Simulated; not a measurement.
# Bilayer T-MnO2: surface electronic structure, part 3 of 3

Wanted: the bands by layer, the work function or ionisation potential, and valence spectra of bilayer T-MnO2.

DFT, PBEsol+U, plane-wave PAW, default files, scalar-relativistic.

So far, gap on the k-mesh (eV): step 3 (relaxing the atoms) 2.06; step 4 (bands by layer) 2.03.

## Step 6: Before relaxation

System of this step: MnO2. The cell holds 6 atoms: 4 O and 2 Mn. Cell: a = 2.855 Å, b = 2.855 Å, c = 22.015 Å, α = 90.0°, β = 90.0°, γ = 120.0°. It derives from MnO2. How the cell was made: sheets cut from a layered crystal; 2 sheets. Regions: L1, 1 atom (1 O); L2, 1 atom (1 Mn); L3, 1 atom (1 O); mid, 1 atom (1 O); rest, 2 atoms (1 Mn and 1 O). Vacuum lies along c.

The unrelaxed cell shows how much of the result comes from relaxation.

input.yaml

```yaml
crystal:
  lattice:
    - [2.854955437, 0.0, 0.0]
    - [-1.427477719, 2.472463935, 0.0]
    - [0.0, 0.0, 22.0150501733]
  atoms:
    - { symbol: O, position: [0.666666667, 0.333333333, 0.659323965] }
    - { symbol: Mn, position: [0.0, 0.0, 0.616076759], spin: 4.0 }
    - { symbol: O, position: [0.333333333, 0.666666667, 0.572829554] }
    - { symbol: O, position: [0.333333333, 0.666666667, 0.427170446] }
    - { symbol: Mn, position: [0.0, 0.0, 0.383923241], spin: 4.0 }
    - { symbol: O, position: [0.666666667, 0.333333333, 0.340676035] }
magnetization:
  spin_polarized: true
kpoints:
  mp_grid: { grid: [18, 18, 1] }
scf:
  occupations: { method: fermi_dirac, width: 0.05 }
  n_extra_bands: 8
hamiltonian:
  xc: pbesol
  pseudopotentials: { kind: paw }
  hubbard: [{ species: Mn, l: d, u_eff: 3.9 }]
output:
  forces: true
  write_potential: true
  volumetric_format: []
  efg: { contact_densities: true }
  dos:
    projected: true
    de: 0.05
    e_range: [-30, 12]
    method: { smearing: { sigma: 0.15, scheme: gaussian } }
  eigenstates:
    kpoints:
      - [0.33333333, 0.33333333, 0.0]
      - [0.31666667, 0.31666667, 0.0]
      - [0.3, 0.3, 0.0]
      - [0.28333333, 0.28333333, 0.0]
      - [0.26666667, 0.26666667, 0.0]
      - [0.25, 0.25, 0.0]
      # [... 40 more points ...]
      - [0.36666667, 0.26666667, 0.0]
      - [0.35, 0.3, 0.0]
    e_range: [-8.0, 4.0]
    unfold:
      supercell_matrix: [[1, 0, 0], [0, 1, 0], [0, 0, 1]]
      layers:
        axis: 3
        edges: [0.158982, 0.420792, 0.579208, 0.580116, 0.841018]
```

Launch:

```bash
$ dft run input.yaml --threads 4 --pin off --max-ram 12288MiB --backend cpu --events-out ev --progress --plain --runs-dir out
```

It took 22 s on 4 threads of Intel Xeon Platinum 8488C (Sapphire Rapids), shared host; peak memory 0.83 GiB; 85 s of CPU time.

Numbers from this step:

| Item | Value |
| --- | --- |
| free energy | -9975.5993 eV |
| Fermi energy | -0.7988 eV |
| absolute magnetization | 6.895 μB |
| site moments | -0.09470, 2.756, -0.09473, -0.09473, 2.756, -0.09470 μB |
| gap on the k-mesh | 2.103 eV |
| ionisation potential, upper face | 8.360 eV |
| upper vacuum level less the lowest empty level (Kohn–Sham affinity) | 6.257 eV |
| ionisation potential, lower face | 8.360 eV |

A(k,E), total, spin up over k along the path and E. Zero: valence-band maximum.

Values in eV⁻¹, 12 rows by 16 columns, each cell a mean:
```
0.11 0.11 0.11 0.12 0.17 0.27 0.39 0.33 0.22 0.17 0.17 0.18 0.19 0.16 0.12 0.11
0.57 0.61 0.59 0.87 1.66 2.77 3.16 3.06 2.10 1.65 1.64 1.77 1.89 1.66 0.85 0.58
3.06 3.03 3.05 2.76 2.02 0.89 0.40 0.55 1.57 1.83 1.84 1.85 1.75 2.01 2.82 3.06
0.32 0.33 0.36 0.41 0.34 0.25 0.22 0.23 0.30 0.51 0.46 0.27 0.22 0.23 0.28 0.32
0.25 0.33 0.59 0.89 0.95 0.86 0.68 0.77 0.92 0.81 0.45 0.25 0.20 0.21 0.24 0.25
1.73 1.92 2.22 3.94 4.58 4.90 5.56 5.25 4.66 4.56 3.12 1.57 0.80 1.16 1.80 1.71
2.64 2.78 3.16 1.68 1.91 1.99 1.54 1.75 2.09 2.02 3.51 4.29 3.73 2.97 2.29 2.62
2.18 2.54 2.05 1.55 0.65 0.41 0.42 0.41 0.44 0.70 1.02 2.01 3.48 3.86 3.20 2.25
4.75 3.14 1.95 1.28 1.39 2.45 3.00 2.81 1.70 0.71 0.72 1.90 2.63 3.20 4.16 4.82
2.31 3.12 3.12 2.91 2.65 1.52 0.92 1.13 2.32 3.55 4.40 4.09 3.41 2.60 2.24 2.23
0.77 0.95 2.38 3.41 2.60 1.87 1.54 1.67 2.26 3.13 2.72 1.84 1.72 1.90 1.45 0.80
3.19 2.99 2.30 2.14 3.03 3.68 3.91 3.83 3.33 2.26 1.25 0.26 0.20 0.27 1.70 3.13
```
Columns: k along the path (Å⁻¹) from 0 to 3.47; rows upwards: E (eV) from -6.62 to 4.78.

Peaks of A(k,E) at the labelled points: for each region the eleven nearest the zero at most, each over 6 % of that point's highest, and the highest may be left out; weight and spread sum the levels within three half widths or 0.3 eV, so near peaks share levels. Peaks of the spectral function, the first 40 of 75 rows:

| point | weight on | E (eV) | A (1/eV) | weight near the peak | rms spread of levels (eV) |
| --- | --- | --- | --- | --- | --- |
| K | total | -6.14 | 6.586 | 4 | 0.01 |
| K | total | -4.34 | 10.52 | 8 | 0.159 |
| K | total | -3.28 | 8.776 | 6 | 0.103 |
| K | total | -2.02 | 11.31 | 8 | 0.103 |
| K | total | -0.98 | 6.493 | 4 | 0.064 |
| K | total | 2.58 | 6.602 | 4 | 0.039 |
| K | total | 3.38 | 4.629 | 6 | 0.237 |
| K | total | 3.86 | 7.15 | 6 | 0.237 |
| K | top | -6.14 | 2.764 | 1.685 | 0.01 |
| K | top | -4.34 | 3.808 | 2.843 | 0.157 |
| K | top | -3.28 | 3.647 | 2.565 | 0.104 |
| K | top | -2 | 3.902 | 2.715 | 0.096 |
| K | top | -0.98 | 2.6 | 1.602 | 0.06 |
| K | top | 2.58 | 2.795 | 1.686 | 0.039 |
| K | top | 3.38 | 2.152 | 2.843 | 0.237 |
| K | top | 3.86 | 3.387 | 2.843 | 0.237 |
| K | middle | -6.14 | 1.018 | 0.605 | 0.012 |
| K | middle | -4.34 | 2.806 | 2.232 | 0.164 |
| K | middle | -3.26 | 1.453 | 0.849 | 0.088 |
| K | middle | -2.04 | 3.495 | 2.511 | 0.116 |
| K | middle | -0.98 | 1.268 | 0.781 | 0.079 |
| K | middle | 2.58 | 0.975 | 0.607 | 0.036 |
| K | middle | 3.36 | 0.309 | 0.298 | 0.247 |
| K | middle | 3.86 | 0.36 | 0.298 | 0.247 |
| Γ | total | -6.3 | 3.866 | 6 | 0.255 |
| Γ | total | -5.8 | 6.965 | 5 | 0.19 |
| Γ | total | -4.02 | 9.855 | 10 | 0.242 |
| Γ | total | -3.56 | 8.069 | 10 | 0.242 |
| Γ | total | -0.58 | 14.8 | 13 | 0.196 |
| Γ | total | 2.94 | 7.388 | 8 | 0.254 |
| Γ | total | 3.42 | 7.436 | 8 | 0.254 |
| Γ | total | 4.32 | 3.59 | 2 | 0.03 |
| Γ | top | -6.3 | 1.614 | 2.599 | 0.251 |
| Γ | top | -5.8 | 3.077 | 2.196 | 0.185 |
| Γ | top | -4.02 | 3.87 | 4.169 | 0.244 |
| Γ | top | -3.56 | 3.644 | 4.169 | 0.244 |
| Γ | top | -0.58 | 5.024 | 4.422 | 0.194 |
| Γ | top | 2.94 | 3.486 | 3.504 | 0.253 |
| Γ | top | 3.42 | 2.999 | 3.504 | 0.253 |
| Γ | top | 4.32 | 1.567 | 0.88 | 0.03 |

The DOS has structure finer than the step of the table below, so its rows give means over 1 eV, whole bins alone (the curve runs from -20.5 to 7.10 eV). Peaks (eV: height): total -16.8: 10.6, -4.4: 8.06, -3.9: 8.10, 3.2: 7.47; O 2p -3.9: 4.66, -2.1: 5.00, -1.2: 4.97, -0.5: 5.60; Mn 3d -4.4: 3.60, 3.2: 5.09, 3.7: 5.85, 4.9: 3.96; O 2s -16.8: 9.46; Mn 4p* -3.9: 0.0842, -2.1: 0.0893, -1.2: 0.0924, 4.9: 0.0694.

* holds the states left over by the projection beside any projected weight of its own. The DOS by E, zero at the valence-band maximum; means over each step; values in states/eV/cell:

| E (eV) | total | O 2p | Mn 3d | O 2s | Mn 4p* | Mn 4s |
| --- | --- | --- | --- | --- | --- | --- |
| -19 | 0.179 | 0.00546 | 0.00220 | 0.112 | 2.6e-4 | 0.0586 |
| -18 | 1.48 | 0.0478 | 0.0226 | 1.07 | 0.00954 | 0.325 |
| -17 | 5.85 | 0.0835 | 0.446 | 5.14 | 0.0336 | 0.128 |
| -16 | 0.493 | 8.1e-4 | 0.0248 | 0.463 | 0.00234 | 1.3e-4 |
| -15 | 0 | 0 | 0 | 0 | 0 | 0 |
| -14 | 0 | 0 | 0 | 0 | 0 | 0 |
| -13 | 0 | 0 | 0 | 0 | 0 | 0 |
| -12 | 0 | 0 | 0 | 0 | 0 | 0 |
| -11 | 0 | 0 | 0 | 0 | 0 | 0 |
| -10 | 0 | 0 | 0 | 0 | 0 | 0 |
| -9 | 0 | 0 | 0 | 0 | 0 | 0 |
| -8 | 2.0e-4 | 7.3e-5 | 1.1e-4 | 0 | 7.1e-7 | 5.6e-6 |
| -7 | 0.967 | 0.345 | 0.588 | 0.0128 | 0.00558 | 0.0150 |
| -6 | 2.16 | 0.749 | 1.36 | 0.0323 | 0.0136 | 0.00876 |
| -5 | 3.62 | 1.75 | 1.74 | 0.0415 | 0.0220 | 0.0675 |
| -4 | 7.05 | 3.93 | 2.84 | 0.135 | 0.0698 | 0.0815 |
| -3 | 3.50 | 2.18 | 1.18 | 0.0696 | 0.0337 | 0.0433 |
| -2 | 5.11 | 3.74 | 1.12 | 0.113 | 0.0650 | 0.0687 |
| -1 | 5.43 | 4.48 | 0.778 | 0.0762 | 0.0753 | 0.0163 |
| 0 | 2.16 | 1.89 | 0.235 | 0.0114 | 0.0232 | 0.00179 |
| 1 | 0 | 0 | 0 | 0 | 0 | 0 |
| 2 | 0.985 | 0.483 | 0.438 | 0.0494 | 0.0140 | 9.8e-4 |
| 3 | 5.17 | 1.84 | 3.18 | 0.0852 | 0.0448 | 0.0139 |
| 4 | 3.95 | 0.468 | 3.43 | 0.0139 | 0.0225 | 0.0103 |
| 5 | 3.84 | 1.20 | 2.47 | 0.123 | 0.0415 | 0.00350 |
| 6 | 0.0537 | 0.0206 | 0.0327 | 7.0e-5 | 2.6e-4 | 6.4e-6 |

Simulated valence spectra by photon energy, shown to 13 eV, since a deeper line would dwarf them at some energies; the 100 % can be that line's tail at the edge; this run's widths, added to any smearing of the DOS itself: Gaussian 0.45 eV, Lorentzian 0.1 eV plus 0.03 an eV of depth. Table of intensity by binding energy, zero at the valence-band maximum; values in % of the maximum within 13 eV:

| binding energy (eV) | 21.2 eV | 60 eV | 1486.7 eV | 8047.8 eV | 9251.7 eV |
| --- | --- | --- | --- | --- | --- |
| -1 | 1.63 | 1.37 | 1.22 | 1.62 | 1.64 |
| 0 | 36.1 | 27.2 | 16.5 | 13.4 | 12.9 |
| 1 | 95.3 | 74.5 | 51.4 | 51.3 | 50.7 |
| 2 | 88.8 | 75.2 | 63.3 | 79.4 | 80.8 |
| 3 | 50.1 | 48.7 | 47.2 | 49.5 | 49.8 |
| 4 | 98.6 | 99.9 | 99.9 | 99.3 | 99.3 |
| 5 | 49.9 | 55.2 | 58.0 | 54.5 | 54.7 |
| 6 | 26.0 | 33.5 | 39.4 | 29.7 | 28.7 |
| 7 | 12.7 | 16.2 | 19.4 | 17.8 | 17.8 |
| 8 | 1.49 | 1.83 | 2.70 | 4.16 | 4.27 |
| 9 | 0.674 | 0.842 | 1.77 | 3.86 | 4.01 |
| 10 | 0.419 | 0.569 | 1.73 | 4.55 | 4.75 |
| 11 | 0.293 | 0.466 | 2.03 | 5.90 | 6.18 |
| 12 | - | 0.450 | 2.71 | 8.31 | 8.71 |

From the valence-band maximum. Table of planar mean, electrostatic potential by z:

z (Å), planar mean, electrostatic potential (eV) and a bar from the least value:
```
        0        8.4 ##############################
        1        8.4 ##############################
        2        8.4 ##############################
        3        8.4 ##############################
        4        8.4 ##############################
        5        8.4 ##############################
        6        8.2 ##############################
        7        2.5 ######################
        8      -12.3 
        9      -11.5 #
       10        4.4 ########################
       11        8.2 ##############################
       12        4.7 #########################
       13      -11.3 ##
       14      -12.4 
       15        2.2 #####################
       16        8.2 ##############################
       17        8.4 ##############################
       18        8.4 ##############################
       19        8.4 ##############################
       20        8.4 ##############################
       21        8.4 ##############################
```

Spectra as before, but with a recipe of its own (widths, and in some runs the light), which changes peak heights and what is resolved: Gaussian 0.45 eV, Lorentzian 0.1 eV plus 0.03 times the binding energy, unpolarised light, analyser at 60°, emission 60° from the normal, Fermi edge at 300 K; some photon energies differ too.

Levels are drawn here with a half width of 0.2 eV, so heights of A(k,E) don't compare between steps with other widths.

The two runs compared:

| quantity | this run | base run | difference |
| --- | --- | --- | --- |
| ionisation potential, upper face (eV) | 8.3602 | 8.3192 | 0.0410 |
| upper vacuum level less the lowest empty level (Kohn–Sham affinity) (eV) | 6.2574 | 6.2899 | -0.0325 |
| gap on the k-mesh (eV) | 2.1027 | 2.0294 | 0.0734 |

The two runs differ clearly in the gap on the k-mesh: 2.10 eV against 2.03 eV.

## Step 7: Maps in the surface zone

Analysers record intensity over the zone at fixed energy, so the same weights are taken on a square grid of wave vectors.

input.yaml

```yaml
crystal:
  lattice:
    - [2.8549554369, 3.0e-10, 0.0]
    - [-1.4274777187, 2.4724639349, 0.0]
    - [0.0, 0.0, 22.0150501733]
  atoms:
    - { symbol: O, position: [0.6666666667, 0.3333333333, 0.6547635174] }
    - { symbol: Mn, position: [0.0, 0.0, 0.6114083331], spin: 4.0 }
    - { symbol: O, position: [0.3333333333, 0.6666666667, 0.5680772318] }
    - { symbol: O, position: [0.3333333333, 0.6666666667, 0.4319227682] }
    - { symbol: Mn, position: [0.0, 0.0, 0.3885916669], spin: 4.0 }
    - { symbol: O, position: [0.6666666667, 0.3333333333, 0.3452364826] }
magnetization:
  spin_polarized: true
kpoints:
  mp_grid: { grid: [18, 18, 1] }
scf:
  occupations: { method: fermi_dirac, width: 0.05 }
  n_extra_bands: 8
hamiltonian:
  xc: pbesol
  pseudopotentials: { kind: paw }
  hubbard: [{ species: Mn, l: d, u_eff: 3.9 }]
output:
  forces: true
  write_potential: true
  volumetric_format: []
  eigenstates:
    kpoints:
      - [0.2838967, -0.262112, 0.0]
      - [0.3734096, -0.3068685, 0.0]
      - [0.4629225, -0.3516249, 0.0]
      - [-0.4475646, -0.3963814, 0.0]
      - [-0.3580517, -0.4411378, 0.0]
      - [-0.2685387, -0.4858943, 0.0]
      # [... 74 more points ...]
      - [-0.0895129, 0.0447565, 0.0]
      - [0.0, 0.0, 0.0]
    e_range: [-3.0, 1.5]
    unfold:
      supercell_matrix: [[1, 0, 0], [0, 1, 0], [0, 0, 1]]
      layers:
        axis: 3
        edges: [0.163542, 0.420614, 0.575277, 0.575377, 0.836457]
```

The job ended after 25 s (4 threads; peak memory 1 GiB).

This step gave:

```
free energy                                                         : -9975.5902 eV
Fermi energy                                                        : -0.7823 eV
absolute magnetization                                              : 6.903 μB
site moments                                                        : -0.09584, 2.759, -0.09568, -0.09568, 2.759, -0.09584 μB
gap on the k-mesh                                                   : 2.029 eV
ionisation potential, upper face                                    : 8.319 eV
upper vacuum level less the lowest empty level (Kohn–Sham affinity) : 6.290 eV
ionisation potential, lower face                                    : 8.319 eV
```

A(k, E = +0.00 eV), top over kx and ky. Zero: valence-band maximum; centre [0, 0, 0]; axes [1, 0, 0], [0, 1, 0].

Ten even steps from '_' (0.04 eV⁻¹) to '@' (1.62 eV⁻¹):
```
--______________________________--
@@==..______________________..==@@
@@++..______________________..++@@
==______________________________==
..________..==::..::==..________..
..________..@@@@##@@@@..________..
__________--@@@@@@@@@@--__________
________::%%@@##==##@@%%::________
______..@@@@@@==::==@@@@@@..______
________::%%@@##==##@@%%::________
__________--@@@@@@@@@@--__________
..________..@@@@##@@@@..________..
..________..==::..::==..________..
==______________________________==
@@++..______________________..++@@
@@==..______________________..==@@
--______________________________--
```
Columns: kx (Å⁻¹) from -1.58 to 1.58; rows upwards: ky (Å⁻¹) from -1.58 to 1.58.

A(k, E = -0.50 eV), top over kx and ky. Zero: valence-band maximum; centre [0, 0, 0]; axes [1, 0, 0], [0, 1, 0].

Ten even steps from '0' (0.10 eV⁻¹) to '9' (6.90 eV⁻¹):
```
32100222122200123
42110000000001124
42110000000001124
33200222022200233
41001113431110014
10001234443210001
20001355655310002
10122458585422101
00202456965420200
10122458585422101
20001355655310002
10001234443210001
41001113431110014
33200222022200233
42110000000001124
42110000000001124
32100222122200123
```
Columns: kx (Å⁻¹) from -1.58 to 1.58; rows upwards: ky (Å⁻¹) from -1.58 to 1.58.

Levels are drawn here with a half width of 0.08 eV, so heights of A(k,E) don't compare between steps with other widths.

In the map at +0.00 eV the intensity peaks 0.59 Å⁻¹ from the map's centre (the map runs past the first zone), and 26 % of the points pass 30 % of that peak; the grid step of 0.20 Å⁻¹ is coarse against sharp contours.

## Step 8: What came out

| Property | Result |
| --- | --- |
| ionisation potential | 8.32 eV |
| electron affinity (Kohn–Sham) | 6.29 eV |

What this shows: The valence top of bilayer T-MnO2 lies 8.32 eV below the vacuum and the lowest empty level 6.29 eV. At 21.2 eV the valence spectrum has its highest listed peaks within 10.8 eV at 0.6 eV (O 2p), 1.2 eV (O 2p), 2.2 eV (O 2p), 4.0 eV (O 2p) and 4.4 eV (O 2p). At 1486.7 eV the valence spectrum has its highest listed peaks within 13 eV at 1.3 eV (mixed, Mn 3d leading), 2.2 eV (mixed, Mn 3d leading), 3.9 eV (Mn 3d), 4.5 eV (Mn 3d) and 4.9 eV (Mn 3d), and the deeper O 2s line at 16.8 eV is higher still. The shell named is the one with most of the intensity, cross sections included, not always the one with most states there. In the main run, from 1486.7 eV towards hard X-rays the O 2s share grows by 15 points, as its cross section falls more slowly with photon energy than those of the shells it gains on. With the starting positions, the ionisation potential moves from 8.32 to 8.36 eV. The state is magnetic, reached from one typed start. The structure comes from a computed Materials Project entry, not from a measurement. The in-plane lattice is the parent's, not this functional's own, and band edges are sensitive to such strain. The metal moments are parallel here, while many such compounds order antiferromagnetically, which changes gaps and band edges. The affinity uses the Kohn–Sham gap, which is too small, so the true affinity is lower and the true ionisation potential usually higher.

[Logs are printed without paths, hosts, clocks, repeated set-up lines and the standing remarks that a program may print on its own settings, such as how far it seeks lower states.]

[Hosts, paths, dates, database ids (printed as entryN), source tags and the programs' standing remarks are cut or masked in the printed files.]

[Maps of the electrostatic potential energy from the program leave out the sawtooth potential of an applied field or a dipole correction, so their vacuum need not be flat; work functions include it.]
